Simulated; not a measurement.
## What CsPbF3 (Pm-3m) distorts into

Wanted: the energy along a soft mode of CsPbF3 (Pm-3m) and the structure at the end.

Program: an electronic-structure code. Level of theory: DFT PBEsol, scalar-relativistic, plane waves, PAW; PAW set soft_1. Results are calculated unless marked as measured.

## Step 1: The structure

The structure is cubic, space group Pm-3m (No. 221). Conventional cell: a = 4.814 Å, b = 4.814 Å, c = 4.814 Å, α = 90.00°, β = 90.00°, γ = 90.00°. Nearest to Cs lie 12 F at 3.40 Å. Nearest to Pb lie 6 F at 2.41 Å. F has 2 Pb at 2.41 Å and 4 Cs at 3.40 Å nearest. Farther neighbours and most contacts between anions are not listed.

## Step 2: Phonons on a q mesh

The cell comes from relaxations at this level that are not shown. Stability and thermal properties need the whole zone. Linear response on a 2×2×2 q mesh gives force constants as far as a supercell of that size would, and the tensors from the zone-centre run are typed in so that the long-range dipole term is interpolated apart.

input.yaml

```yaml
crystal:
  lattice:
    - [4.8142946559, 0.0, 0.0]
    - [0.0, 4.8142946559, 0.0]
    - [0.0, 0.0, 4.8142946559]
  atoms:
    - { symbol: Cs, position: [0.5, 0.5, 0.5] }
    - { symbol: Pb, position: [0.0, 0.0, 0.0] }
    - { symbol: F, position: [0.5, 0.0, 0.0] }
    - { symbol: F, position: [0.0, 0.5, 0.0] }
    - { symbol: F, position: [0.0, 0.0, 0.5] }
kpoints:
  mp_grid: { grid: [6, 6, 6] }
hamiltonian:
  xc: pbesol
  pseudopotentials: { kind: paw, paw: { folder: soft_1 }, xc_functional: pbe }
scf:
  occupations: { method: fixed }
output:
  eigenvalues: true
phonons:
  method: dfpt
  qmesh: [2, 2, 2]
  temperatures: { t_max: 1000, t_step: 50 }
  qpath:
    path:
      - [[0.0, 0.0, 0.0], [0.0, 0.5, 0.0], [0.5, 0.5, 0.0], [0.0, 0.0, 0.0], [0.5, 0.5, 0.5], [0.0, 0.5, 0.0]]
      - [[0.5, 0.5, 0.5], [0.5, 0.5, 0.0]]
    npoints: 10
  non_analytic_term:
    high_frequency_dielectric_tensor: [[3.0776, 0.0, 0.0], [0.0, 3.0776, 0.0], [0.0, 0.0, 3.0776]]
    born_effective_charges:
      - { species: Cs, tensor: [[1.3222, 0.0, 0.0], [0.0, 1.3222, 0.0], [0.0, 0.0, 1.3222]] }
      - { species: Pb, tensor: [[3.2897, 0.0, 0.0], [0.0, 3.2897, 0.0], [0.0, 0.0, 3.2897]] }
      - { species: F, tensor: [[-3.1733, 0.0, 0.0], [0.0, -0.7193, 0.0], [0.0, 0.0, -0.7193]] }
      - { species: F, tensor: [[-0.7193, 0.0, 0.0], [0.0, -3.1733, 0.0], [0.0, 0.0, -0.7193]] }
      - { species: F, tensor: [[-0.7193, 0.0, 0.0], [0.0, -0.7193, 0.0], [0.0, 0.0, -3.1733]] }
    source: "zone-centre run at this cell"
```

On the command line:

```
dft run input.yaml --threads 4 --pin off --max-ram 10240MiB --backend cpu --events-out ev --progress --plain --runs-dir out
```

Numbers of over 12 decimals in the logs are rounded to 6 here.

Log:

```text
Engine: dft, aarch64-unknown-linux-gnu
Pseudopotentials: kind: paw
Pseudopotential: Cs, paw, valence charge 9, recommended cutoff 420 eV (normal), soft_1/Cs.paw
Pseudopotential: Pb, paw, valence charge 14, recommended cutoff 420 eV (normal), soft_1/Pb.paw
Pseudopotential: F, paw, valence charge 7, recommended cutoff 420 eV (normal), soft_1/F.paw
Functional definition: PBEsol
  exchange = pbesol_x
  correlation = pbesol_c
Crystal: 5 atoms, lattice volume = 111.583 Å³
Basis set: ecut = 420 eV, 2109 PW (Γ), exchange–correlation on 72×72×72 points (8 copies of the dense FFT grid, shifted against one another)
Bands: 27, of which v1, the nominal top of the filled ones, is band 22 counted from 1 (21 counted from 0)
Symmetry: 48 space group operations
k-points: 20 of 216
Non-local potential: Cs, projectors of the file, l = 0: 3, l = 1: 2, l = 2: 2, l = 3: 2
Non-local potential: Pb, projectors of the file, l = 0: 2, l = 1: 2, l = 2: 2, l = 3: 1
Non-local potential: F, projectors of the file, l = 0: 2, l = 1: 2, l = 2: 1
PAW form: soft (Blöchl's): semilocal exchange-correlation on the pseudo side does not see the compensation charge
PAW frozen core: Cs, regenerated for the run's functional, and the local potential with it (the file was generated under x = pbe(κ = 0.804, μ = 0.219515), c = pbe(β = 0.066725))
PAW frozen core: Pb, regenerated for the run's functional, and the local potential with it (the file was generated under x = pbe(κ = 0.804, μ = 0.219515), c = pbe(β = 0.066725))
PAW frozen core: F, regenerated for the run's functional, and the local potential with it (the file was generated under x = pbe(κ = 0.804, μ = 0.219515), c = pbe(β = 0.066725))
PAW one-centre angular grid: Cs, 194 points (default); XC on 64 Gauss nodes
PAW one-centre angular grid: Pb, 590 points (default); XC on 64 Gauss nodes
PAW one-centre angular grid: F, 110 points (default); XC on 64 Gauss nodes
Initial density: superposition of atomic densities (chi_scale 0.1, normalization cell, long waves kept (reshape's long-wave potential 0.01 eV rms))
Initial wavefunctions: pseudopotential atomic-orbital guess
Functional: x = pbesol(κ = 0.804, μ = 0.123457), c = pbesol(β = 0.046)
SCF iter   1: F=—  HF=-19752.249015 eV  |F-HF|=—  |Δ(HF+E_count)|=         —  Δρ=1.25e-1  dr2=1.46e1  ethr=3.10e-3  ⟨swp⟩=4.8  Hψ=2341  notcnv=0  defer=46
preconditioner: auto → Resta (q_TF=auto, 2.336 Å⁻¹)  ε∞=3.6  [insulator: Δε(μ)=0.453 eV  Ē_g=14.206 eV  n_scr=26 (ndim 8)  ℏωp=22.8 eV  f_vac=0.011  ε∞_Penn≈3.6]
SCF iter   2: F=—  HF=-19749.096754 eV  |F-HF|=—  |Δ(HF+E_count)|=    3.15e0  Δρ=5.64e-2  dr2=2.36e0  ethr=3.10e-3  ⟨swp⟩=3.4  Hψ=1415  notcnv=0  defer=47
SCF iter   3: F=—  HF=-19748.584714 eV  |F-HF|=—  |Δ(HF+E_count)|=   5.12e-1  Δρ=1.46e-2  dr2=4.40e-1  ethr=3.10e-3  ⟨swp⟩=2.0  Hψ=1145  notcnv=0  defer=33
SCF iter   4: F=—  HF=-19748.454214 eV  |F-HF|=—  |Δ(HF+E_count)|=   1.31e-1  Δρ=4.72e-3  dr2=3.04e-2  ethr=1.00e-3  ⟨swp⟩=2.9  Hψ=1069  notcnv=0  defer=56
SCF iter   5: F=—  HF=-19748.450416 eV  |F-HF|=—  |Δ(HF+E_count)|=   3.80e-3  Δρ=9.62e-4  dr2=1.08e-3  ethr=6.90e-5  ⟨swp⟩=2.5  Hψ=995  notcnv=0  defer=59
SCF iter   6: F=—  HF=-19748.450914 eV  |F-HF|=—  |Δ(HF+E_count)|=   4.99e-4  Δρ=2.37e-4  dr2=5.56e-5  ethr=2.46e-6  ⟨swp⟩=2.8  Hψ=896  notcnv=0  defer=57
SCF iter   7: F=—  HF=-19748.450924 eV  |F-HF|=—  |Δ(HF+E_count)|=   9.87e-6  Δρ=2.88e-5  dr2=7.99e-7  ethr=1.26e-7  ⟨swp⟩=2.0  Hψ=900  notcnv=0  defer=53
SCF iter   8: F=—  HF=-19748.450925 eV  |F-HF|=—  |Δ(HF+E_count)|=   2.90e-7  Δρ=7.36e-6  dr2=7.73e-8  ethr=1.82e-9  ⟨swp⟩=2.0  Hψ=908  notcnv=0  defer=40
SCF iter   9: F=—  HF=-19748.450925 eV  |F-HF|=—  |Δ(HF+E_count)|=   2.29e-7  Δρ=2.33e-6  dr2=6.86e-9  ethr=1.76e-10  ⟨swp⟩=2.0  Hψ=907  notcnv=0  defer=40
SCF iter  10: F=—  HF=-19748.450925 eV  |F-HF|=—  |Δ(HF+E_count)|=   8.53e-9  Δρ=3.30e-7  dr2=1.27e-10  ethr=1.56e-11  ⟨swp⟩=2.0  Hψ=901  notcnv=0  defer=40
SCF iter  11: F=-19748.450925 eV  HF=-19748.450925 eV  |F-HF|=0.00e0  |Δ(HF+E_count)|=  3.13e-10  Δρ=6.26e-8  dr2=3.57e-12  ethr=1.00e-12  ⟨swp⟩=13.9  Hψ=3676  notcnv=0
SCF 1 converged in 11 iterations: F = -19748.450925 eV  dr2 = 3.57e-12
  greatest PAW one-centre occupation: 0.985 electrons in one spin orbital (limit 2), on the Pb atom at site 1 (counted from 0), in its partial waves of l = 2
NSCF: frozen V_eff on 20 k-points
NSCF: frozen V_eff on 64 k-points
DFPT response loops at q = (0, 0, 0) (fractional): preconditioner auto → none (the input reference at scf.mixing.eps_inf says where Resta's filter doesn't serve); β = 0.50; Broyden in place of MSR1
NSCF: frozen V_eff on 128 k-points
DFPT response loops at q = (0, 0, -0.5) (fractional): preconditioner auto → Resta (q_TF=auto, 2.336 Å⁻¹)  ε∞=4.8 (no band partly filled); β = 1.00, the filter's whole step (`scf.mixing.beta` (0.50) is not read by the response loops at its default; to damp them type it under 1.00, their step now; it binds the ground state too); Broyden in place of MSR1
NSCF: frozen V_eff on 128 k-points
DFPT response loops at q = (0, -0.5, -0.5) (fractional): mixed as the last ones told, above
NSCF: frozen V_eff on 128 k-points
DFPT response loops at q = (-0.5, -0.5, -0.5) (fractional): mixed as the last ones told, above
SCF converged after 11 iterations
Free energy (F): -19748.450925 eV
Harris-Foulkes:  -19748.450925 eV  (|F-HF|=0.00e0)
Internal energy: -19748.450925 eV  (E = F + TS)
E sigma→0 (E₀):  -19748.450925 eV
Fermi energy:    5.576521 eV
--- Per-component energies (eV) ---
  E_band       = -220.320358
  E_kinetic    = 1026.732535
  E_local      = -3572.111625  (includes V_loc(G=0)·N_el)
  E_nonlocal   = 593.047818
  E_hartree    = 1395.935692
  E_xc         = -612.196388
  E_vxc        = -571.834761  (∫ρ·V_xc dr)
  E_paw        = -15809.068710  (= ΣΔE_a)
  E_vpaw       = -488.027896  (= ΣTr[D̂ρ^β])
  E_aug_tail   = 0.002092  (compensation charges beyond the density's cutoff)
  E_ewald      = -2771.126001
  E_core_change = 0.333662  (= ΣΔE_core)
  E_smearing   = -0.000000  (= −TS)
  E_closure    = -0.000000  (closes the sum)
  Σ components = -19748.450925   (vs F -19748.450925, Δ=0.00e0)
--- Band table (eV; the first three rows and the last of 20) ---
  k-point 0: bands = [... 18 lower, 1.9003, 2.0273, 2.0273, 2.0273, 9.9823, 10.2108, 10.2108, 11.8444, ... 1 higher]
  k-point 1: bands = [... 18 lower, 1.8874, 2.0075, 2.0075, 2.1424, 9.7935, 10.3607, 10.6007, 11.3970, ... 1 higher]
  k-point 2: bands = [... 18 lower, 1.8669, 1.9667, 1.9667, 2.9601, 9.1072, 10.6872, 11.0008, 11.0008, ... 1 higher]
  k-point 19: bands = [... 18 lower, 2.1952, 2.1952, 2.1952, 5.5765, 8.2028, 8.2028, 8.2028, 13.6671, ... 1 higher]
--- Phonons (Γ-DFPT): 4 representative perturbations + reference (Σ response iterations 14) ---
  ASR residual: 2.740e-5 → 0.000e0 eV/Å²; symmetrization residual: 5.722e-6 eV/Å²
  ASR residual per site (eV/Å²): 2.74e-5 9.97e-6 1.98e-5 1.98e-5 1.98e-5
  Γ frequencies (cm⁻¹): -51.62 -51.62 -51.62 0.00 0.00 0.00 24.61 24.61 24.61 54.77 54.77 54.77 169.78 169.78 169.78
--- Phonons (arbitrary-q DFPT): 4 irreducible q on the 2×2×2 mesh ---
  q = [0.0000, 0.0000, 0.0000] (star 1, of the zone-centre solve; hermiticity 2.79e-6, symmetrization 5.62e-12): -51.62 -51.62 -51.62 -0.00 0.00 0.00 24.61 24.61 24.61 54.77 54.77 54.77 169.78 169.78 169.78
  q = [0.0000, 0.0000, -0.5000] (star 3, 9 solved perturbations in 504 linear systems a pass and spin channel, the states on 64 of 216 k-point pairs; hermiticity 9.99e-7, symmetrization 3.87e-13): 6.06 6.06 17.09 17.09 37.98 37.98 53.07 57.53 61.46 68.97 68.97 157.08 167.79 167.79 385.02
  q = [0.0000, -0.5000, -0.5000] (star 3, 9 solved perturbations in 504 linear systems a pass and spin channel, the states on 64 of 216 k-point pairs; hermiticity 1.48e-6, symmetrization 2.97e-13): -65.70 -34.00 -34.00 26.97 34.06 51.79 51.79 71.22 71.22 127.30 127.30 156.42 165.57 325.38 409.05
  q = [-0.5000, -0.5000, -0.5000] (star 1, 4 solved perturbations in 184 linear systems a pass and spin channel, the states on 64 of 216 k-point pairs; hermiticity 3.14e-7, symmetrization 4.21e-12): -68.31 -68.31 -68.31 20.36 20.36 20.36 114.95 114.95 114.95 129.79 129.79 129.79 325.29 325.29 422.65
  sum rule: each row above includes the acoustic sum rule's correction from the zone centre's row sums; it moved no ω² by more than (0.53 cm⁻¹)²
  mesh force constants: q→R imaginary residual 9.32e-18; ASR residual 2.740e-5 → 0.000e0 eV/Å²; symmetrization residual 5.329e-15 eV/Å²
  interpolated dispersion: 63 rows × 15 modes
  density of states and harmonic sums: on the 14×14×14 q-mesh, interpolated from the force constants of a 2×2×2 supercell (with the dipole–dipole term of supplied tensors)
  largest difference from the sums on the solved wave vectors: F 3.16e-1 eV, S 3.63e-4 and C_V 7.52e-5 eV/K
  zero-point energy: 0.092495 eV/cell   skipped modes (ω ≤ 0): 331, of them read as no rigid motion or as one in doubt: 328 (2.800e0 modes/cell left out, lowest -68.31 cm⁻¹)   left out of the sums: 1.87e-1 of the cell's modes: C_V's classical limit lies that fraction below 3 k_B per atom; for a crystal, a wire or a layer, F and S can be off by more, and a phonons.interpolated_qmesh denser along its periods is the remedy for the sampling
```

Wall time 2 min (4 threads of Arm Neoverse V2, shared host); peak memory 0.91 GiB; 7.7 min of CPU time.

Numbers from this step:

```yaml
gap_on_the_k_mesh: 2.626 eV
volume_per_atom: 22.32 Å³
sum_rule_residual_before_enforcement: 2.74e-5 eV/Å²
lowest_frequency_on_the_path: -68.31 cm⁻¹
point_group: m-3m
highest_frequency_on_the_path_or_at_a_solved_wavevector: 422.6 cm⁻¹
highest_optical_mode_at_the_zone_centre_no_lo_to_term: 169.8 cm⁻¹
lowest_optical_zone_centre_mode: -51.62 cm⁻¹
lowest_mode_on_the_q_mesh_acoustic_modes_at_gamma_apart: -68.31 cm⁻¹
```

Frequencies (cm⁻¹) solved at each irreducible wavevector; negative means imaginary. Frequencies by wavevector, by row:

```csv
q in reciprocal lattice units,star,mode 1,mode 2,mode 3,mode 4,mode 13,mode 14,mode 15
0 0 0,1,-51.6,-51.6,-51.6,0,169.8,169.8,169.8
0 0 -0.5,3,6.1,6.1,17.1,17.1,167.8,167.8,385
0 -0.5 -0.5,3,-65.7,-34,-34,27,165.6,325.4,409.1
-0.5 -0.5 -0.5,1,-68.3,-68.3,-68.3,20.4,325.3,325.3,422.6
```

Interpolated from a 2×2×2 q mesh, with the LO-TO term (at Γ the limit along the path; where Γ stands inside the path, tables give the limit on arrival). The phonon branches at the labelled points (cm⁻¹):

```csv
point,branch 1,branch 2,branch 3,branch 4,branch 12,branch 13,branch 14,branch 15
Γ,-52,-52,-49,0,60,170,170,348
halfway,-37,-37,15,15,118,169,169,365
X,6,6,17,17,157,168,168,385
halfway,-54,-20,5,23,154,167,267,390
M,-66,-34,-34,27,156,166,325,409
halfway,-50,-16,-16,26,127,168,245,364
Γ,-52,-52,-49,0,60,170,170,348
halfway,-48,-48,-46,25,126,250,250,365
R,-68,-68,-68,20,130,325,325,423
halfway,-56,-51,-44,23,146,254,278,394
X,6,6,17,17,157,168,168,385
jump to R,-68,-68,-68,20,130,325,325,423
halfway,-67,-55,-55,22,143,264,325,411
M,-66,-34,-34,27,156,166,325,409
```

Symmetry leaves 4 wavevectors to solve. The lowest mode among them, the acoustic zeros apart, lies at q = (-0.5, -0.5, -0.5) and is imaginary, 68.3i cm⁻¹, so the energy falls along it.

## Step 3: The mode frozen in, largest atomic shift 0 Å

The mode followed lies at q = (0, -0.5, -0.5) with frequency 65.7i cm⁻¹, one of the unstable modes though not the softest. At small amplitude the distorted cell has space group no. 127 by a symmetry search on the positions. The undistorted cell that holds it gives the zero of energy on the same k mesh.

System of this step: CsPbF3. It takes space group Pm-3m (No. 221, cubic). The conventional cell has a = 4.814 Å, b = 4.814 Å, c = 4.814 Å, α = 90.00°, β = 90.00°, γ = 90.00°. Nearest to Cs lie 12 F at 3.40 Å. Nearest to Pb lie 6 F at 2.41 Å. Nearest to F lie 2 Pb at 2.41 Å and 4 Cs at 3.40 Å. Nearest to F lie 2 Pb at 2.41 Å and 4 Cs at 3.40 Å. Farther neighbours and most contacts between anions are not listed.

input.yaml

```yaml
crystal:
  lattice:
    - [-4.8142946559, 0.0, 0.0]
    - [0.0, -4.8142946559, -4.8142946559]
    - [0.0, -4.8142946559, 4.8142946559]
  atoms:
    - { symbol: Cs, position: [0.5, 0.0, 0.5] }
    - { symbol: Cs, position: [0.5, 0.5, 0.0] }
    - { symbol: Pb, position: [0.0, 0.5, 0.5] }
    - { symbol: Pb, position: [0.0, 0.0, 0.0] }
    - { symbol: F, position: [0.5, 0.5, 0.5] }
    - { symbol: F, position: [0.5, 0.0, 0.0] }
    - { symbol: F, position: [0.0, 0.25, 0.25] }
    - { symbol: F, position: [0.0, 0.75, 0.75] }
    - { symbol: F, position: [0.0, 0.25, 0.75] }
    - { symbol: F, position: [0.0, 0.75, 0.25] }
kpoints:
  mp_grid: { grid: [6, 4, 4] }
hamiltonian:
  xc: pbesol
  pseudopotentials: { kind: paw, paw: { folder: soft_1 }, xc_functional: pbe }
scf:
  occupations: { method: gaussian, width: 0.02 }
output:
  forces: true
  stress: true
  eigenvalues: true
```

Log:

```text
[...]
Crystal: 10 atoms, lattice volume = 223.166 Å³
Basis set: ecut = 420 eV, 4301 PW (Γ), exchange–correlation on 72×96×96 points (8 copies of the dense FFT grid, shifted against one another)
Bands: 54, of which v1, the nominal top of the filled ones, is band 44 counted from 1 (43 counted from 0)
Symmetry: 32 space group operations
[...]
k-points: 24 of 96
[...]
k-point 0: bands = [... 40 lower, 2.0272, 2.0272, 2.1876, 4.6365, 9.2375, 9.2375, 9.9824, 10.2109, ... 4 higher]
  k-point 1: bands = [... 40 lower, 2.0409, 2.1235, 2.1437, 4.1082, 9.3646, 9.5697, 9.9320, 10.3660, ... 4 higher]
  k-point 2: bands = [... 40 lower, 2.0821, 2.0821, 2.9815, 2.9815, 9.6675, 9.6675, 10.2282, 10.2282, ... 4 higher]
  k-point 23: bands = [... 40 lower, 2.1878, 2.1878, 4.6366, 4.6366, 9.2375, 9.2375, 9.2375, 9.2375, ... 4 higher]
[key lines of the parts left out:]
SCF converged after 10 iterations
Free energy (F): -39496.902504 eV
Fermi energy:    6.889552 eV
P = ⅓ Tr σ = 0.0028 GPa (0.028 kbar)
```

Wall time 4.4 s (4 threads); peak memory 0.71 GiB.

Numbers from this step:

```
pressure                         : 0.002787 GPa
energy from the undistorted cell : 0 meV/atom
```

At this level the gap is 2.63 eV on the k-mesh of the self-consistent run, which can miss the band edges.

## Step 4: The mode frozen in, largest atomic shift 0.45 Å

The atoms are moved along the unstable eigenvector, the largest shift by 0.45 Å, with the cell fixed.

input.yaml, the sections that differ from step 3:

```yaml
crystal:
  lattice:
    - [-4.8142946559, 0.0, 0.0]
    - [0.0, -4.8142946559, -4.8142946559]
    - [0.0, -4.8142946559, 4.8142946559]
  atoms:
    - { symbol: Cs, position: [0.5, 0.0, 0.5] }
    - { symbol: Cs, position: [0.5, 0.5, 0.0] }
    - { symbol: Pb, position: [0.0, 0.5, 0.5] }
    - { symbol: Pb, position: [0.0, 0.0, 0.0] }
    - { symbol: F, position: [0.5, 0.5, 0.5] }
    - { symbol: F, position: [0.5, 0.0, 0.0] }
    - { symbol: F, position: [0.0, 0.2032641818, 0.2967358182] }
    - { symbol: F, position: [0.0, 0.7967358182, 0.7032641818] }
    - { symbol: F, position: [0.0, 0.2967358182, 0.7967358182] }
    - { symbol: F, position: [0.0, 0.7032641818, 0.2032641818] }
# kpoints, hamiltonian, scf, output: as in step 3
```

Log:

```text
[...]
Crystal: 10 atoms, lattice volume = 223.166 Å³
Basis set: ecut = 420 eV, 4301 PW (Γ), exchange–correlation on 72×96×96 points (8 copies of the dense FFT grid, shifted against one another)
Bands: 54, of which v1, the nominal top of the filled ones, is band 44 counted from 1 (43 counted from 0)
Symmetry: 16 space group operations
[...]
k-points: 24 of 96
[...]
k-point 0: bands = [... 40 lower, 2.0689, 2.1128, 2.2189, 4.2679, 9.0917, 9.0917, 10.0456, 10.1908, ... 4 higher]
  k-point 1: bands = [... 40 lower, 2.0649, 2.0947, 2.3393, 3.8243, 9.2149, 9.3283, 10.0271, 10.3267, ... 4 higher]
  k-point 2: bands = [... 40 lower, 2.0509, 2.0509, 2.9033, 2.9033, 9.5290, 9.5290, 10.0173, 10.0173, ... 4 higher]
  k-point 23: bands = [... 40 lower, 2.1177, 2.1177, 4.3899, 4.3899, 8.9457, 8.9457, 9.0744, 9.0744, ... 4 higher]
[key lines of the parts left out:]
SCF converged after 9 iterations
Free energy (F): -39496.957117 eV
Fermi energy:    6.676408 eV
P = ⅓ Tr σ = -0.6059 GPa (-6.059 kbar)
```

The job ended after 4.1 s (4 threads; peak memory 0.72 GiB; 16 s of CPU time).

Numbers from this step:

```
pressure                         : -0.6059 GPa
gap on the k-mesh                : 2.931 eV
energy from the undistorted cell : -5.461 meV/atom
```

The energy, extrapolated to zero smearing, is -5.46 meV/atom against the undistorted cell.

The run ends at a pressure of -0.61 GPa, with forces up to 0.010 eV/Å.

## Step 5: Energy along the mode, all amplitudes (two of the runs are shown above)

An imaginary frequency means negative curvature, so the energy should fall and then rise again as anharmonic terms take over.

Numbers from this step:

| Quantity | Value |
| --- | --- |
| depth at the lowest point sampled | 5.461 meV/atom |
| largest atomic shift at that point | 0.45 Å |

Table of energy from the parent by largest atomic shift:

```csv
largest atomic shift (Å),energy from the parent (meV/atom)
0.000,0
0.040,-0.096
0.080,-0.378
0.140,-1.11
0.220,-2.51
0.320,-4.39
0.450,-5.46
0.600,-1.23
```

Displacement at unit largest shift by atom:

```csv
atom,x (Å),y (Å),z (Å),size
Cs1,0.00,0.00,0.00,0.00
Cs2,0.00,0.00,0.00,0.00
Pb3,0.00,0.00,0.00,0.00
Pb4,0.00,0.00,0.00,0.00
F5,0.00,0.00,0.00,0.00
F6,0.00,0.00,0.00,0.00
F7,0.00,0.00,1.00,1.00
F8,0.00,0.00,-1.00,1.00
F9,0.00,-1.00,0.00,1.00
F10,0.00,1.00,0.00,1.00
```

The lowest of the steps tried is at 0.45 Å, 5.46 meV/atom below the parent; the bottom of the well need not coincide with a step.

[end of part 1 of 3]

[Logs are printed without paths, hosts, clocks, repeated set-up lines and the standing remarks that a program may print on its own settings, such as how far it seeks lower states.]

[Hosts, paths, dates, database ids (printed as entryN), source tags and the programs' standing remarks are cut or masked in the printed files.]
